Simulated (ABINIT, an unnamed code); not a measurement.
# KIO3 (R3): one start, several treatments of the self-energy

How much does the gap of KIO3 (R3) depend on the approximation to the self-energy?

Main program and level: ABINIT 10.8.3; PBEsol and many-body steps on it, plane waves.

## (1) Starting point

It takes space group R3 (No. 146, trigonal). The conventional cell has a = 6.310 Å, b = 6.310 Å, c = 8.037 Å, α = 90.00°, β = 90.00°, γ = 120.00°. Nearest to K lie 12 O at 2.99 to 3.54 Å. Nearest to I lie 3 O at 1.84 Å. O has 2 I at 1.84 to 2.72 Å and 4 K at 2.99 to 3.54 Å nearest. Farther neighbours and most contacts between anions are not listed.

Coordinates:

```cif
data_structure
_symmetry_space_group_name_H-M 'P 1'
_symmetry_Int_Tables_number 1
_cell_length_a 4.5222
_cell_length_b 4.5222
_cell_length_c 4.5222
_cell_angle_alpha 88.485
_cell_angle_beta 88.485
_cell_angle_gamma 88.485
_cell_volume 92.38
loop_
_atom_site_label
_atom_site_type_symbol
_atom_site_fract_x
_atom_site_fract_y
_atom_site_fract_z
_atom_site_occupancy
K1 K 0.50579 0.50579 0.50579 1
I2 I 0.00474 0.00474 0.00474 1
O3 O 0.59998 0.03538 0.05734 1
O4 O 0.03538 0.05734 0.59998 1
O5 O 0.05734 0.59998 0.03538 1
```

The cell and positions are those that the Materials Project relaxed with its own functionals (PBE, PBE+U or r2SCAN), kept fixed. Spin-orbit coupling is left out unless a step names it.

## (2) Empty states on the mesh, 2×2×2 mesh, 183 bands

This step: ABINIT 10.8.3; DFT, PBEsol, plane waves, norm-conserving pseudopotentials.

The sums over transitions need many empty states on a uniform mesh; this step solves for them.

Contents of run.abi:

```
acell 3*1.0 Angstrom
rprim 
  3.155098949409 1.821597227778 2.678999402088
  -3.155098949409 1.821597227778 2.678999402088
  0.000000000000 -3.643194455506 2.678999402123
ntypat 3
znucl 19 53 8
natom 5
typat 1 2 3 3 3
xred 
  0.505789000000 0.505789000000 0.505789000000
  0.004742000000 0.004742000000 0.004742000000
  0.599984000000 0.035378000000 0.057337000000
  0.035378000000 0.057337000000 0.599984000000
  0.057337000000 0.599984000000 0.035378000000
pp_dirpath "pseudos"
pseudos "K.upf, I.upf, O.upf"
ecut 36
ngkpt 2 2 2
nshiftk 1
shiftk 0 0 0
kptopt 1
chksymbreak 0
iscf -2
irdden 1
istwfk *1
nband 183
nbdbuf 16
tolwfr 1e-09
nstep 60
prtvol 0
indata_prefix "in"
outdata_prefix "out"
tmpdata_prefix "tmp"
```

Run with:

```sh
$ OMP_NUM_THREADS=1 mpirun -n 4 abinit run.abi > log
```

Numbers of over 12 decimals in the logs are rounded to 6 here.

Log:

```text
.Version 10.8.3 of ABINIT. v10.8.2 released Aug 2026.

 Symmetries : space group R3 (#146); Bravais hR (rhombohedral)
[... echo of the input left out ...]
== DATASET  1 ==================================================================
-   mpi_nproc: 4, omp_nthreads: 1 (-1 if OMP is not activated)

--- !DatasetInfo
iteration_state: {dtset: 1, }
dimensions: {natom: 5, nkpt: 4, mband: 183, nsppol: 1, nspinor: 1, nspden: 1, mpw: 6433, }
cutoff_energies: {ecut:  36.0, pawecutdg:  -1.0, }
[...]
2.69963    2.71521    2.72294    2.72294    2.73724    2.73724    2.74827    2.75304
   2.77736    2.80709    2.85055    2.85055    2.85569    2.86044    2.86044    2.89647
   2.90239    2.90239    2.91273    2.91284    2.92340    2.95573    2.96758
 prteigrs : prtvol=0 or 1, do not print more k-points.

== END DATASET(S) ==============================================================
================================================================================

 -outvars: echo values of variables after computation  --------
            nband         183
             nkpt           4
          spgroup         146
 [... the other variables as echoed above ...]

 Calculation completed.
```

Elapsed: 39 s, on 4 MPI ranks of Arm Neoverse V2, shared host; peak memory 0.41 GiB.

Numbers from this step:

- gap: 2.457 eV
- k of the valence top: 0.5, 0.5, 0.5
- k of the conduction bottom: 0.5, 0.5, 0.5
- least direct gap: 2.457 eV
- k points computed: 4
- lowest point of the top converged band, above the valence top: 72.8705 eV

On this mesh the gap is 2.457 eV.

The density comes from a self-consistent run that is not shown.

## (3) Screening, 2×2×2 mesh, 78 bands, screening to 114.3 eV

The RPA dielectric matrix is built and inverted for each q.

This step: RPA screening on PBEsol, plane waves, norm-conserving pseudopotentials.

run.abi: that of step 2 with these lines changed.

```diff
@@ -23,10 +23,11 @@
 chksymbreak 0
-iscf -2
-irdden 1
 istwfk *1
-nband 183
-nbdbuf 16
-tolwfr 1e-09
-nstep 60
-prtvol 0
+occopt 1
+irdwfk 1
+optdriver 3
+nband 78
+ecuteps 4.2
+inclvkb 2
+awtr 1
+symchi 1
 indata_prefix "in"
```

Log:

```text
.Version 10.8.3 of ABINIT. v10.8.2 released Aug 2026.

 Symmetries : space group R3 (#146); Bravais hR (rhombohedral)
[... echo of the input left out ...]
== DATASET  1 ==================================================================
-   mpi_nproc: 4, omp_nthreads: 1 (-1 if OMP is not activated)

--- !DatasetInfo
iteration_state: {dtset: 1, }
dimensions: {natom: 5, nkpt: 4, mband: 78, nsppol: 1, nspinor: 1, nspden: 1, mpw: 6433, }
cutoff_energies: {ecut:  36.0, pawecutdg:  -1.0, }
electrons: {nelect:   3.40000000E+01, charge:   0.00000000E+00, occopt:   1.00000000E+00, tsmear:   1.00000000E-02, }

 SCREENING: Calculation of the susceptibility and dielectric matrices

 Based on a program developped by R.W. Godby, V. Olevano, G. Onida, and L. Reining.
 Incorporated in ABINIT by V. Olevano, G.-M. Rignanese, and M. Torrent.
.Using double precision arithmetic ; gwpc =  8

[... cell and pseudopotentials left out ...]
--------------------------------------------------------------------------------

 ==== K-mesh for the wavefunctions ====
 Number of points in the irreducible wedge :     4
[... list of points left out ...]
 Together with  3 symmetry operations and time-reversal symmetry
 yields     8 points in the full Brillouin Zone.

 ==== Q-mesh for the screening function ====
 Number of points in the irreducible wedge :     4
[... list of points left out ...]
 Together with  3 symmetry operations and time-reversal symmetry
 yields     8 points in the full Brillouin Zone.

 setmesh: FFT mesh size selected  =    32x   32x   32
          total number of points  =        32768

 vcoul_init : cutoff-mode = AUXILIARY_FUNCTION
 q-points for optical limit:   1
     1)      0.000010    0.000020    0.000030

- screening: taking advantage of time-reversal symmetry
- Maximum band index for partially occupied states nbvw = 17
- Remaining bands to be divided among processors   nbcw = 61
- Number of bands treated by each node ~15

 Number of electrons calculated from density =   34.0000; Expected =   34.0000
 average of density, n =  0.054537
 r_s =    1.6358
 omega_plasma =   22.5269 [eV]

 calculating chi0 at frequencies [eV] :
  1    0.000000E+00    0.000000E+00
  2    0.000000E+00    2.252694E+01

--------------------------------------------------------------------------------
  q-point number  1        q = ( 0.000000, 0.000000, 0.000000) [r.l.u.]
--------------------------------------------------------------------------------
[... chi0 elements left out ...]
 For q-point:  0.000010 0.000020 0.000030
  dielectric constant =   4.2863
  dielectric constant without local fields =   5.0708

  Average fulfillment of the sum rule on Im[epsilon] for q-point    1 :     48.96  [%]
[... wings left out ...]
  q-point number  2        q = ( 0.500000, 0.000000, 0.000000) [r.l.u.]
--------------------------------------------------------------------------------
[... chi0 elements left out ...]
  Average fulfillment of the sum rule on Im[epsilon] for q-point    2 :     57.89  [%]

 [... 2 further q-points ...]
```

Elapsed: 8.9 s, on 4 MPI ranks; peak memory 0.69 GiB; 35 s of CPU time.

This step gave:

```yaml
eps_infinity_with_local_fields_on_this_mesh_along_the_program_s_q_direction: 4.286
the_same_without_local_fields: 5.071
plasma_frequency: 22.53 eV
plane_waves_in_the_screening_matrix: 251
```

Local fields lower ε∞ by 15 %. On a Γ-centred mesh this coarse the value itself is usually too large, while a short band sum pulls it down.

## (4) G0W0, Godby-Needs plasmon pole

The self-energy is evaluated for the states that the input lists, and the levels follow from it, in one-shot runs by the linearised quasiparticle equation.

This step: G0W0 on PBEsol, plane waves, norm-conserving pseudopotentials.

run.abi: that of step 3 with these lines changed.

```diff
@@ -26,8 +26,17 @@
 irdwfk 1
-optdriver 3
+optdriver 4
 nband 78
+gwcalctyp 0
+ecutsigx 36
+symsigma 1
+nkptgw 2
+kptgw 
+  0.5000000000 0.5000000000 0.5000000000
+  0.0000000000 0.0000000000 0.0000000000
+bdgw 
+  16 19
+  15 20
 ecuteps 4.2
-inclvkb 2
-awtr 1
-symchi 1
+irdscr 1
+ppmodel 1
 indata_prefix "in"
```

Log:

```text
.Version 10.8.3 of ABINIT. v10.8.2 released Aug 2026.

 Symmetries : space group R3 (#146); Bravais hR (rhombohedral)
[... echo of the input left out ...]
== DATASET  1 ==================================================================
-   mpi_nproc: 4, omp_nthreads: 1 (-1 if OMP is not activated)

--- !DatasetInfo
iteration_state: {dtset: 1, }
dimensions: {natom: 5, nkpt: 4, mband: 78, nsppol: 1, nspinor: 1, nspden: 1, mpw: 6433, }
cutoff_energies: {ecut:  36.0, pawecutdg:  -1.0, }
electrons: {nelect:   3.40000000E+01, charge:   0.00000000E+00, occopt:   1.00000000E+00, tsmear:   1.00000000E-02, }

 SIGMA: Calculation of the GW corrections

 Based on a program developped by R.W. Godby, V. Olevano, G. Onida, and L. Reining.
 Incorporated in ABINIT by V. Olevano, G.-M. Rignanese, and M. Torrent.
.Using double precision arithmetic ; gwpc =  8

[... cell and pseudopotentials left out ...]
--------------------------------------------------------------------------------

 ==== K-mesh for the wavefunctions ====
 Number of points in the irreducible wedge :     4
[... list of points left out ...]
 Together with  3 symmetry operations and time-reversal symmetry
 yields     8 points in the full Brillouin Zone.

 ==== Q-mesh for screening function ====
 Number of points in the irreducible wedge :     4
[... list of points left out ...]
 Together with  3 symmetry operations and time-reversal symmetry
 yields     8 points in the full Brillouin Zone.

 vcoul_init : cutoff-mode = AUXILIARY_FUNCTION
 q-points for optical limit:   1
     1)      0.000010    0.000020    0.000030
 setmesh: FFT mesh size selected  =    48x   48x   48
          total number of points  =       110592

 Number of electrons calculated from density =   34.0000; Expected =   34.0000
 average of density, n =  0.054537
 r_s =    1.6358
 omega_plasma =   22.5269 [eV]

 === KS Band Gaps ===
  >>>> For spin  1
   Minimum direct gap =   2.4574 [eV], located at k-point      :   0.5000  0.5000  0.5000
   Fundamental gap    =   2.4574 [eV], Top of valence bands at :   0.5000  0.5000  0.5000
                                       Bottom of conduction at :   0.5000  0.5000  0.5000
 SIGMA fundamental parameters:
 PLASMON POLE MODEL  1
 number of plane-waves for SigmaX                 6433
 number of plane-waves for SigmaC and W            251
 number of plane-waves for wavefunctions          6433
 number of bands                                    78
 number of independent spin polarizations            1
 number of spinorial components                      1
 number of k-points in IBZ                           4
 number of q-points in IBZ                           4
 number of symmetry operations                       3
 number of k-points in BZ                            8
 number of q-points in BZ                            8
 number of frequencies for dSigma/dE                 9
 frequency step for dSigma/dE [eV]                0.25
 number of omega for Sigma on real axis              0
 max omega for Sigma on real axis  [eV]           0.00
 zcut for avoiding poles [eV]                     0.10

 EPSILON^-1 parameters (SCR file):
 dimension of the eps^-1 matrix on file            251
 dimension of the eps^-1 matrix used               251
 number of plane-waves for wavefunctions          6433
 number of bands                                    78
 number of q-points in IBZ                           4
 number of frequencies                               2
 number of real frequencies                          1
 number of imag frequencies                          1

 matrix elements of self-energy operator (all in [eV])

 Perturbative Calculation

--- !SelfEnergy_ee
iteration_state: {dtset: 1, }
kpoint     : [   0.500,    0.500,    0.500, ]
spin       : 1
KS_gap     :    2.457
QP_gap     :    4.195
Delta_QP_KS:    1.738
data: !SigmaeeData |
     Band     E0 <VxcDFT>   SigX SigC(E0)      Z dSigC/dE  Sig(E)    E-E0       E
       16   1.318 -19.348 -24.620   4.984   0.757  -0.322 -19.566  -0.218   1.100
       17   1.914 -16.956 -20.562   3.248   0.785  -0.273 -17.237  -0.281   1.633
       18   4.371 -13.616  -9.527  -2.292   0.811  -0.233 -12.159   1.457   5.828
       19   4.371 -13.616  -9.527  -2.292   0.811  -0.233 -12.159   1.457   5.828

--- !SelfEnergy_ee
iteration_state: {dtset: 1, }
kpoint     : [   0.000,    0.000,    0.000, ]
spin       : 1
KS_gap     :    5.973
QP_gap     :    7.274
Delta_QP_KS:    1.301
data: !SigmaeeData |
     Band     E0 <VxcDFT>   SigX SigC(E0)      Z dSigC/dE  Sig(E)    E-E0       E
       15   0.613 -18.621 -23.990   4.933   0.758  -0.320 -18.952  -0.331   0.282
       16   0.613 -18.621 -23.990   4.933   0.758  -0.320 -18.952  -0.331   0.282
       17   0.870 -18.685 -24.138   5.047   0.756  -0.324 -18.992  -0.307   0.563
       18   6.843  -9.380  -5.052  -3.148   0.843  -0.186  -8.385   0.994   7.837
       19   8.373 -16.604 -10.953  -3.043   0.786  -0.273 -14.555   2.048  10.422
       20   8.373 -16.604 -10.953  -3.043   0.786  -0.273 -14.555   2.048  10.422

== END DATASET(S) ==============================================================
================================================================================

 -outvars: echo values of variables after computation  --------
           etotal      0.0000000000E+00
            nband          78
             nkpt           4
          spgroup         146
 [... the other variables as echoed above ...]

 Calculation completed.
```

The job ended after 4.9 s (4 MPI ranks; peak memory 0.48 GiB; 19 s of CPU time).

This step gave:

```yaml
g0w0_gap_on_the_points_computed: 4.195 eV
starting_gap_on_the_mesh: 2.457 eV
k_of_the_valence_top: 0.5, 0.5, 0.5
k_of_the_conduction_bottom: 0.5, 0.5, 0.5
z_at_the_valence_top: 0.785
z_at_the_conduction_bottom: 0.811
least_direct_g0w0_gap_on_the_computed_points: 4.195 eV
```

The gap on the mesh goes from 2.46 eV to 4.20 eV, a correction of +1.74 eV.

## (5) G0W0, Engel-Farid plasmon pole

run.abi: that of step 4 with these lines changed.

```diff
@@ -40,3 +40,3 @@
 irdscr 1
-ppmodel 1
+ppmodel 4
 indata_prefix "in"
```

Log:

```text
.Version 10.8.3 of ABINIT. v10.8.2 released Aug 2026.

 Symmetries : space group R3 (#146); Bravais hR (rhombohedral)
[... echo of the input left out ...]
== DATASET  1 ==================================================================
-   mpi_nproc: 4, omp_nthreads: 1 (-1 if OMP is not activated)

--- !DatasetInfo
iteration_state: {dtset: 1, }
dimensions: {natom: 5, nkpt: 4, mband: 78, nsppol: 1, nspinor: 1, nspden: 1, mpw: 6433, }
cutoff_energies: {ecut:  36.0, pawecutdg:  -1.0, }
electrons: {nelect:   3.40000000E+01, charge:   0.00000000E+00, occopt:   1.00000000E+00, tsmear:   1.00000000E-02, }

 SIGMA: Calculation of the GW corrections

 Based on a program developped by R.W. Godby, V. Olevano, G. Onida, and L. Reining.
 Incorporated in ABINIT by V. Olevano, G.-M. Rignanese, and M. Torrent.
.Using double precision arithmetic ; gwpc =  8

[... cell and pseudopotentials left out ...]
--------------------------------------------------------------------------------

 ==== K-mesh for the wavefunctions ====
 Number of points in the irreducible wedge :     4
[... list of points left out ...]
 Together with  3 symmetry operations and time-reversal symmetry
 yields     8 points in the full Brillouin Zone.

 ==== Q-mesh for screening function ====
 Number of points in the irreducible wedge :     4
[... list of points left out ...]
 Together with  3 symmetry operations and time-reversal symmetry
 yields     8 points in the full Brillouin Zone.

 vcoul_init : cutoff-mode = AUXILIARY_FUNCTION
 q-points for optical limit:   1
     1)      0.000010    0.000020    0.000030
 setmesh: FFT mesh size selected  =    48x   48x   48
          total number of points  =       110592

 Number of electrons calculated from density =   34.0000; Expected =   34.0000
[...]
number of omega for Sigma on real axis              0
 max omega for Sigma on real axis  [eV]           0.00
 zcut for avoiding poles [eV]                     0.10

 EPSILON^-1 parameters (SCR file):
 dimension of the eps^-1 matrix on file            251
 dimension of the eps^-1 matrix used               251
 number of plane-waves for wavefunctions          6433
 number of bands                                    78
 number of q-points in IBZ                           4
 number of frequencies                               2
 number of real frequencies                          1
 number of imag frequencies                          1

 matrix elements of self-energy operator (all in [eV])

 Perturbative Calculation

--- !SelfEnergy_ee
iteration_state: {dtset: 1, }
kpoint     : [   0.500,    0.500,    0.500, ]
spin       : 1
KS_gap     :    2.457
QP_gap     :    4.203
Delta_QP_KS:    1.746
data: !SigmaeeData |
     Band     E0 <VxcDFT>   SigX SigC(E0)      Z dSigC/dE  Sig(E)    E-E0       E
       16   1.318 -19.348 -24.620   4.969   0.768  -0.302 -19.581  -0.233   1.085
       17   1.914 -16.956 -20.562   3.209   0.794  -0.259 -17.271  -0.315   1.598
       18   4.371 -13.616  -9.527  -2.343   0.819  -0.221 -12.185   1.430   5.801
[...]
--- !SelfEnergy_ee
iteration_state: {dtset: 1, }
kpoint     : [   0.000,    0.000,    0.000, ]
spin       : 1
KS_gap     :    5.973
QP_gap     :    7.260
Delta_QP_KS:    1.287
data: !SigmaeeData |
     Band     E0 <VxcDFT>   SigX SigC(E0)      Z dSigC/dE  Sig(E)    E-E0       E
[...]
19   8.373 -16.604 -10.953  -2.978   0.794  -0.259 -14.480   2.123  10.497
       20   8.373 -16.604 -10.953  -2.978   0.794  -0.259 -14.480   2.123  10.497

== END DATASET(S) ==============================================================
================================================================================

 -outvars: echo values of variables after computation  --------
           etotal      0.0000000000E+00
            nband          78
             nkpt           4
          spgroup         146
 [... the other variables as echoed above ...]

 Calculation completed.
```

Run time: 3.8 s. Hardware: 4 MPI ranks; peak memory 0.59 GiB.

This step gave:

```yaml
g0w0_gap_on_the_points_computed: 4.203 eV
starting_gap_on_the_mesh: 2.457 eV
k_of_the_valence_top: 0.5, 0.5, 0.5
k_of_the_conduction_bottom: 0.5, 0.5, 0.5
z_at_the_valence_top: 0.794
z_at_the_conduction_bottom: 0.819
least_direct_g0w0_gap_on_the_computed_points: 4.203 eV
```

Against G0W0 in ABINIT (2×2×2 mesh, 78 bands, screening to 114.3 eV, Godby-Needs plasmon pole), the gap moves by +0.008 eV.

## (6) G0W0, von der Linden-Horsch plasmon pole

run.abi: that of step 5 with these lines changed.

```diff
@@ -40,3 +40,3 @@
 irdscr 1
-ppmodel 4
+ppmodel 3
 indata_prefix "in"
```

Log:

```text
.Version 10.8.3 of ABINIT. v10.8.2 released Aug 2026.

 Symmetries : space group R3 (#146); Bravais hR (rhombohedral)
[... echo of the input left out ...]
== DATASET  1 ==================================================================
-   mpi_nproc: 4, omp_nthreads: 1 (-1 if OMP is not activated)

--- !DatasetInfo
iteration_state: {dtset: 1, }
dimensions: {natom: 5, nkpt: 4, mband: 78, nsppol: 1, nspinor: 1, nspden: 1, mpw: 6433, }
cutoff_energies: {ecut:  36.0, pawecutdg:  -1.0, }
[...]
Band     E0 <VxcDFT>   SigX SigC(E0)      Z dSigC/dE  Sig(E)    E-E0       E
[...]
19   8.373 -16.604 -10.953  -2.940   0.864  -0.157 -14.261   2.343  10.716
       20   8.373 -16.604 -10.953  -2.940   0.864  -0.157 -14.261   2.343  10.716

== END DATASET(S) ==============================================================
================================================================================

 -outvars: echo values of variables after computation  --------
           etotal      0.0000000000E+00
            nband          78
             nkpt           4
          spgroup         146
 [... the other variables as echoed above ...]

 Calculation completed.
```

The job ended after 3.8 s (4 MPI ranks; peak memory 0.59 GiB; 15 s of CPU time).

This step gave:

```
G0W0 gap on the points computed              : 4.316 eV
starting gap on the mesh                     : 2.457 eV
k of the valence top                         : 0.5, 0.5, 0.5
k of the conduction bottom                   : 0.5, 0.5, 0.5
least direct G0W0 gap on the computed points : 4.316 eV
```

Against G0W0 in ABINIT (2×2×2 mesh, 78 bands, screening to 114.3 eV, Godby-Needs plasmon pole), the gap moves by +0.121 eV.

[end of part 1 of 2]

[Paths, hosts, dates, memory and timing lines, banners, echoed tables and standing remarks are left out of the program output.]

[Logs are printed without paths, hosts, clocks, repeated set-up lines and the standing remarks that a program may print on its own settings, such as how far it seeks lower states.]

[Runs of the session that timed out or met a known fault of the program may be left out.]

[Hosts, paths, dates, database ids (printed as entryN), source tags and the programs' standing remarks are cut or masked in the printed files.]

[G0W0 gaps are taken among the corrected bands and points alone; a level outside them can change the order at an edge.]

[Where the unnamed code stands beside ABINIT at settings called matched, ABINIT's density can come from a denser mesh and the files from another edition; pairs whose starting gaps differed by over 0.03 eV were left out, so agreement reads better than it is.]
